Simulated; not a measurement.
## Ga_i (4-fold void) (+3) in a 54-atom cell of GaN (F-43m)

Wanted: the geometry of Ga_i (4-fold void) at charge +3 in GaN (F-43m), and the states that it brings. We take a cell of 54 host atoms with 1 Ga put in.

Program: an electronic-structure code. Level of theory: plane-wave PAW DFT, r2SCAN and HSE06; relaxation and single points of a defect supercell at fixed charge in a uniform background. Results are calculated unless marked as measured.

## 1. The structure

The cell holds 55 atoms: 28 Ga and 27 N. Cell: a = 9.542 Å, b = 9.542 Å, c = 9.542 Å, α = 60.0°, β = 60.0°, γ = 60.0°. It derives from GaN (space group F-43m). Nearest the centre at fractional (0.167, 0.833, 0.833): Ga55 at 0.00 Å, N14 at 1.95 Å, N6 at 1.95 Å, N36 at 1.95 Å, N18 at 1.95 Å, Ga35 at 2.25 Å, Ga23 at 2.25 Å, Ga13 at 2.25 Å. The cell carries charge +3.

As a file:

```xyz
55
Lattice="0.0000 6.7473 6.7473 6.7473 0.0000 6.7473 6.7473 6.7473 0.0000" Properties=species:S:1:pos:R:3 pbc="T T T"
Ga    0.0000    0.0000    0.0000
N     1.1245    1.1245    1.1245
Ga    2.2491    2.2491    0.0000
N     3.3736    3.3736    1.1245
Ga    4.4982    4.4982    0.0000
N     5.6227    5.6227    1.1245
Ga    2.2491    0.0000    2.2491
N     3.3736    1.1245    3.3736
Ga    4.4981    2.2491    2.2491
N     5.6228    3.3736    3.3736
Ga    6.7473    4.4982    2.2491
N     7.8719    5.6227    3.3736
Ga    4.4982    0.0000    4.4982
N     5.6227    1.1245    5.6227
Ga    6.7473    2.2491    4.4982
N     7.8719    3.3736    5.6227
Ga    8.9964    4.4982    4.4982
N    10.1209    5.6227    5.6227
Ga    0.0000    2.2491    2.2491
N     1.1245    3.3736    3.3736
Ga    2.2491    4.4981    2.2491
N     3.3736    5.6228    3.3736
Ga    4.4982    6.7473    2.2491
N     5.6227    7.8719    3.3736
Ga    2.2491    2.2491    4.4981
N     3.3736    3.3736    5.6228
Ga    4.4981    4.4981    4.4981
N     5.6228    5.6228    5.6228
Ga    6.7473    6.7473    4.4981
N     7.8719    7.8719    5.6228
Ga    4.4982    2.2491    6.7473
N     5.6227    3.3736    7.8719
Ga    6.7473    4.4981    6.7473
N     7.8719    5.6228    7.8719
Ga    8.9964    6.7473    6.7473
N    10.1209    7.8719    7.8719
Ga    0.0000    4.4982    4.4982
N     1.1245    5.6227    5.6227
Ga    2.2491    6.7473    4.4982
N     3.3736    7.8719    5.6227
Ga    4.4982    8.9964    4.4982
N     5.6227   10.1209    5.6227
Ga    2.2491    4.4982    6.7473
N     3.3736    5.6227    7.8719
Ga    4.4981    6.7473    6.7473
N     5.6228    7.8719    7.8719
Ga    6.7473    8.9964    6.7473
N     7.8719   10.1209    7.8719
Ga    4.4982    4.4982    8.9964
N     5.6227    5.6227   10.1209
Ga    6.7473    6.7473    8.9964
N     7.8719    7.8719   10.1209
Ga    8.9964    8.9964    8.9964
N    10.1209   10.1209   10.1209
Ga   11.2454    6.7473    6.7473
```

Screening for the image-charge correction: ε∞ = 6.00, ε0 = 10.56, computed on the host (DFPT, PBEsol).

The cell's shortest repeat is 9.5 Å.

## 2. Relaxing the atoms, r2SCAN

Each atom starts 0.05 Å or so off its site in a random direction: a symmetric start keeps its symmetry, and would miss off-centre moves and Jahn–Teller distortions. Forces are taken on a 2×2×2 shifted mesh. The cell holds 3 electrons fewer than the neutral one, with a uniform background that keeps it neutral on the whole.

Input file qp3.relax/input.yaml:

```yaml
crystal:
  lattice:
    - [0.0, 2.24909695, 2.24909695]
    - [2.24909695, 0.0, 2.24909695]
    - [2.24909695, 2.24909695, 0.0]
  atoms:
    - { symbol: Ga, position: [0.0, 0.0, 0.0] }
    - { symbol: "N", position: [0.25, 0.25, 0.25] }
  supercell: [3, 3, 3]
  defects:
    - { interstitial: { symbol: Ga, position: [0.166667, 0.833333, 0.833333] } }
total_charge: 3
basis:
  ecutwfc: 500
  xc_grid: 2
hamiltonian:
  xc: r2scan
  pseudopotentials: { kind: paw, paw: { folder: soft_1 } }
kpoints:
  mp_grid: { grid: [2, 2, 2], shift: [0.5, 0.5, 0.5] }
scf:
  occupations: { method: fixed }
  max_iter: 60
output:
  forces: true
  charged_corrections:
    epsilon: 6.0
    static_epsilon: 10.56
    defect_position: [0.166667, 0.833333, 0.833333]
relax:
  f_tol: 0.02
  max_steps: 60
  random_displacement: { amplitude: 0.05, seed: 772 }
checkpoint:
  write: "../qp3.relax.run"
  compress: false
  write_wavefunctions: true
  write_every: 100000
```

Launch:

```console
$ dft run input.yaml --threads 32 --pin off --max-ram 84787MiB --backend cuda --events-out ev --progress --plain --runs-dir out --max-vram 78GiB
```

Numbers of over 12 decimals in the logs are rounded to 6 here.

Output:

```text
[... repeated set-up lines and file paths are left out, and long positions are rounded to six places ...]
Engine: dft, aarch64-unknown-linux-gnu
Pseudopotentials: kind: paw
Pseudopotential: Ga, paw, valence charge 13, recommended cutoff 500 eV (meta_gga), soft_1/Ga.paw
Pseudopotential: N, paw, valence charge 5, recommended cutoff 500 eV (meta_gga), soft_1/N.paw
Functional definition: r2SCAN
  parameter k0 = 0.174
  parameter k1 = 0.065
  parameter a1 = 4.9479
  exchange = r2scan_x(k0 = k0, k1 = k1, a1 = a1)
  correlation = r2scan_c
[...]
Crystal: 55 atoms, lattice volume = 614.353 Å³
Basis set: ecut = 500 eV, 15593 PW (Γ), exchange–correlation on 144×144×144 points (8 copies of the dense FFT grid, shifted against one another)
Bands: 303, of which v1, the nominal top of the filled ones, is band 248 counted from 1 (247 counted from 0)
Symmetry: 1 space group operations
k-points: 4 of 8 (time reversal used)
Non-local potential: Ga, projectors of the file, l = 0: 2, l = 1: 2, l = 2: 3, l = 3: 1
Non-local potential: N, projectors of the file, l = 0: 2, l = 1: 2, l = 2: 1
PAW form: soft (Blöchl's): semilocal exchange-correlation on the pseudo side does not see the compensation charge
PAW frozen core: Ga, regenerated for the run's functional (the file was generated under x = pbe(κ = 0.804, μ = 0.219515), c = pbe(β = 0.066725))
PAW frozen core: N, regenerated for the run's functional (the file was generated under x = pbe(κ = 0.804, μ = 0.219515), c = pbe(β = 0.066725))
PAW one-centre angular grid: Ga, 590 points (default); XC on 160 Gauss nodes
PAW one-centre angular grid: N, 302 points (default); XC on 160 Gauss nodes
Initial density: superposition of atomic densities (chi_scale 0.1, normalization cell, long waves kept (reshape's long-wave potential 0.20 eV rms))
Initial wavefunctions: pseudopotential atomic-orbital guess
[...]
Functional: x = r2scan, c = r2scan; τ floored in thin density (d = 2e-4 eV/Å³)
SCF iter   1: F=—  HF=-116594.349879 eV  |Δ(HF+E_count)|=         —  Δρ=1.33e-1  dr2=7.72e1  dr2_τ=7.35e0  Hψ=3505
preconditioner: auto → Resta (q_TF=auto, 2.633 Å⁻¹)  ε∞=4.3  [insulator: Δε(μ)=2.074 eV  Ē_g=18.359 eV  n_scr=168 (ndim 8)  ℏωp=33.4 eV  f_vac=0.000  ε∞_Penn≈4.3]
SCF iter   2: F=—  HF=-116575.196680 eV  |Δ(HF+E_count)|=    1.92e1  Δρ=5.75e-2  dr2=1.15e1  dr2_τ=9.80e-1  Hψ=2340
[...]
SCF iter   9: F=-116574.890521 eV  HF=-116574.890524 eV  |Δ(HF+E_count)|=   1.02e-6  Δρ=2.81e-5  dr2=4.51e-6  dr2_τ=6.54e-7  Hψ=4200
SCF 1 converged in 9 iterations: F = -116574.890521 eV  dr2 = 4.51e-6
  greatest PAW one-centre occupation: 0.995 electrons in one spin orbital (limit 2), on the Ga atom at site 4 (counted from 0), in its partial waves of l = 2
relax step   1: F+E_penalty+E_count = -116574.89052097 eV  Δ(F+E_penalty+E_count) = +0.000e0 eV  max|allowed force component| = 9.182e0 eV/Å  Δτ_max = 0.0000 Å  (9 SCF iters, dr2 threshold 1.00e-5 eV, accepted)
[... the SCF cycles and remarks between the steps are left out from here to the last step ...]
relax step   2: F+E_penalty+E_count = -116580.29604086 eV  Δ(F+E_penalty+E_count) = -5.406e0 eV  max|allowed force component| = 3.588e0 eV/Å  Δτ_max = 0.1652 Å  (7 SCF iters, dr2 threshold 1.00e-4 eV, accepted)
relax step   3: F+E_penalty+E_count = -116581.43303407 eV  Δ(F+E_penalty+E_count) = -1.137e0 eV  max|allowed force component| = 1.254e-1 eV/Å  Δτ_max = 0.1266 Å  (7 SCF iters, dr2 threshold 1.00e-4 eV, accepted)
relax step   4: F+E_penalty+E_count = -116581.43618274 eV  Δ(F+E_penalty+E_count) = -3.149e-3 eV  max|allowed force component| = 9.802e-3 eV/Å  Δτ_max = 0.0075 Å  (6 SCF iters, dr2 threshold 9.83e-7 eV, accepted)
[...]
iter 1 solved again at ethr=2.44e-11 eV; its pass at ethr=3.10e-3 eV (dr2=1.21e-7 eV) is discarded
[...]
SCF iter   2: F=-116581.436183 eV  HF=-116581.436183 eV  |Δ(HF+E_count)|=   3.87e-9  Δρ=2.58e-6  dr2=4.23e-8  dr2_τ=8.60e-10  Hψ=4152
SCF 5 converged in 2 iterations: F = -116581.436183 eV  dr2 = 4.23e-8
relax step   5: F+E_penalty+E_count = -116581.43618279 eV  Δ(F+E_penalty+E_count) = -4.865e-8 eV  max|allowed force component| = 9.787e-3 eV/Å  Δτ_max = 0.0000 Å  (2 SCF iters, accepted)
[...]
NSCF: frozen V_eff on 4 k-points
the band table was solved once a step of the walk had ended and its energy, with any forces and stress, was formed, with the checks that follow a solve (5271 applications of the Hamiltonian). They found nothing against the state; [...]
[...]
iter 1 solved again at ethr=8.65e-12 eV; its pass at ethr=3.10e-3 eV (dr2=4.29e-8 eV) is discarded
SCF iter   1: F=—  HF=-116581.436183 eV  |Δ(HF+E_count)|=         —  Δρ=2.58e-6  dr2=4.23e-8  dr2_τ=8.61e-10  Hψ=4363
[...]
SCF iter   2: F=-116581.436183 eV  HF=-116581.436183 eV  |Δ(HF+E_count)|=   1.02e-8  Δρ=1.70e-6  dr2=1.83e-8  dr2_τ=2.72e-10  Hψ=3130
SCF 6 converged in 2 iterations: F = -116581.436183 eV  dr2 = 1.83e-8
[...]
NSCF: frozen V_eff on 4 k-points
the band table was solved once a step of the walk had ended and its energy, with any forces and stress, was formed, with the checks that follow a solve (3926 applications of the Hamiltonian). They found nothing against the state; [...]
SCF converged after 2 iterations
Free energy (F): -116581.436183 eV
Harris-Foulkes:  -116581.436183 eV  (|F-HF|=5.70e-9)
Internal energy: -116581.436183 eV  (E = F + TS)
E sigma→0 (E₀):  -116581.436183 eV
Fermi energy:    9.711322 eV
--- Per-component energies (eV) ---
  E_band       = -300.024597
  E_kinetic    = 6580.644911
  E_local      = -39108.504425  (includes V_loc(G=0)·N_el)
  E_nonlocal   = -1523.026419
  E_hartree    = 24990.182487
  E_xc         = -3162.163631
  E_vxc        = -3804.351096  (∫ρ·V_xc dr)
  E_paw        = -59825.634620  (= ΣΔE_a)
  E_vpaw       = -12631.924850  (= ΣTr[D̂ρ^β])
  E_aug_tail   = 0.000668  (compensation charges beyond the density's cutoff)
  E_vtau       = 206.770328  (kinetic-family band-sum trace: ∫τ·v_τ [+ j·A + Jᵃ·Aᵃ] dr)
  E_ewald      = -44513.851074
  E_core_change = -19.084079  (= ΣΔE_core)
  E_smearing   = -0.000000  (= −TS)
  E_closure    = 0.000000  (closes the sum)
  E_deformation_potential = 55.735231  (in the stress; not in F)
  Σ components = -116581.436183   (vs F -116581.436183, Δ=0.00e0)
--- Forces (eV/Å), atoms counted from 1 ---
  atom   1  Ga     0.00703526     0.00535800    -0.00171751
  atom   2  N     -0.00592238    -0.00152585     0.00130840
  [... 2 atoms left out ...]
  atom   5  Ga    -0.00551822    -0.00304571     0.00049960
  atom   6  N     -0.00699989     0.00975995    -0.00734701
  [... 49 more lines of this table ...]
  max |Σ_I F_I| component: 1.25e-3 eV/Å
--- Charged-cell corrections in eV (Makov–Payne, q = +3.000 e, ε = 10.560) ---
  F (periodic)     = -116581.436183  (uncorrected; the corrections below are reported, never added to it)
  E_corr1          = +2.084814  (monopole, q²α_M/2εL)
  F Makov-Payne    = -116579.351369  (F + E_corr1; no measured alignment; for a localised charge, not one spread in a band: unchecked)
  no potential alignment in this run, which stands beside a crystal: run the host's input off dft write-host-input, and read the two finished runs by dft place-levels (neither reads a slab, a wire or a sheet, whose cell leaves a vacuum)
--- Band table (eV) ---
  k-point 0: bands = ["-7.4052", "-6.9370", "-6.9099", "-6.9075", "-6.7064", "-6.4349", "-6.3430", "-6.3426", "-6.2583", "-6.2579", [... rest cut ...]
  k-point 1: bands = ["-7.3497", "-6.9551", "-6.9190", "-6.9138", "-6.6541", "-6.5235", "-6.4219", "-6.3954", "-6.2692", "-6.2101", [... rest cut ...]
--- Relaxed structure (5 steps of the walk, 5 accepted, 0 SCFs on fresh bases) ---
  F+E_penalty+E_count = -116581.43618279 eV   max|allowed force component| = 9.787e-3 eV/Å
  atoms:
    - { symbol: Ga, position: [-0.017393, 0.017756, 0.017936] }
    - { symbol: N, position: [0.085469, 0.085292, 0.085567] }
    [... 2 atoms left out ...]
    - { symbol: Ga, position: [-0.017404, 0.017721, 0.649125] }
    - { symbol: N, position: [0.085346, 0.078344, 0.751849] }
  [... 49 more lines of this table ...]
```

Run time: 6.8 s. Hardware: 1 × NVIDIA GB200 with 32 threads of Arm Neoverse V2, shared host; peak memory 2.2 GiB; 23 s of CPU time.

The steps of the relaxation:

```tsv
step	energy less that of the first step (eV)	largest force component (eV/Å)
1	0.0000	9.1823
2	-5.4055	3.5876
3	-6.5425	0.1254
4	-6.5457	0.0098
5	-6.5457	0.0098
```

The atoms that moved most (Å, from the sites as typed, ahead of the random displacement, the mean shift of all atoms taken out):

```tsv
atom	dx	dy	dz	length
Ga35	-0.240	0.000	0.000	0.240
Ga23	0.000	0.000	0.240	0.240
Ga31	0.000	0.240	0.000	0.240
Ga1	0.240	0.000	0.000	0.240
Ga13	0.000	0.000	-0.240	0.240
Ga5	0.000	-0.240	0.000	0.240
Ga17	-0.026	-0.026	-0.026	0.046
N24	0.026	0.026	0.027	0.045
```

The largest force component ends at 0.0098 eV/Å, within the tolerance of 0.02 eV/Å. The energy fell by 6.55 eV, counted from the randomly displaced start.

Neighbours of Ga55 at the end:

```tsv
atom	distance (Å)
N36	1.909
N14	1.909
N6	1.909
N18	1.909
Ga5	2.489
Ga1	2.489
Ga13	2.489
Ga23	2.489
Ga31	2.489
Ga35	2.489
```

(Part 1 of 2 ends here.)

[Logs are printed without paths, hosts, clocks, repeated set-up lines and the standing remarks that a program may print on its own settings, such as how far it seeks lower states.]

[Hosts, paths, dates, database ids (printed as entryN), source tags and the programs' standing remarks are cut or masked in the printed files.]

[A defect's name tells the site on which it was built; relaxed atoms can leave that site.]

[For some hosts the program warned that the k-mesh of the response run may be too coarse for force constants and the static dielectric constant; such warnings are not shown here.]
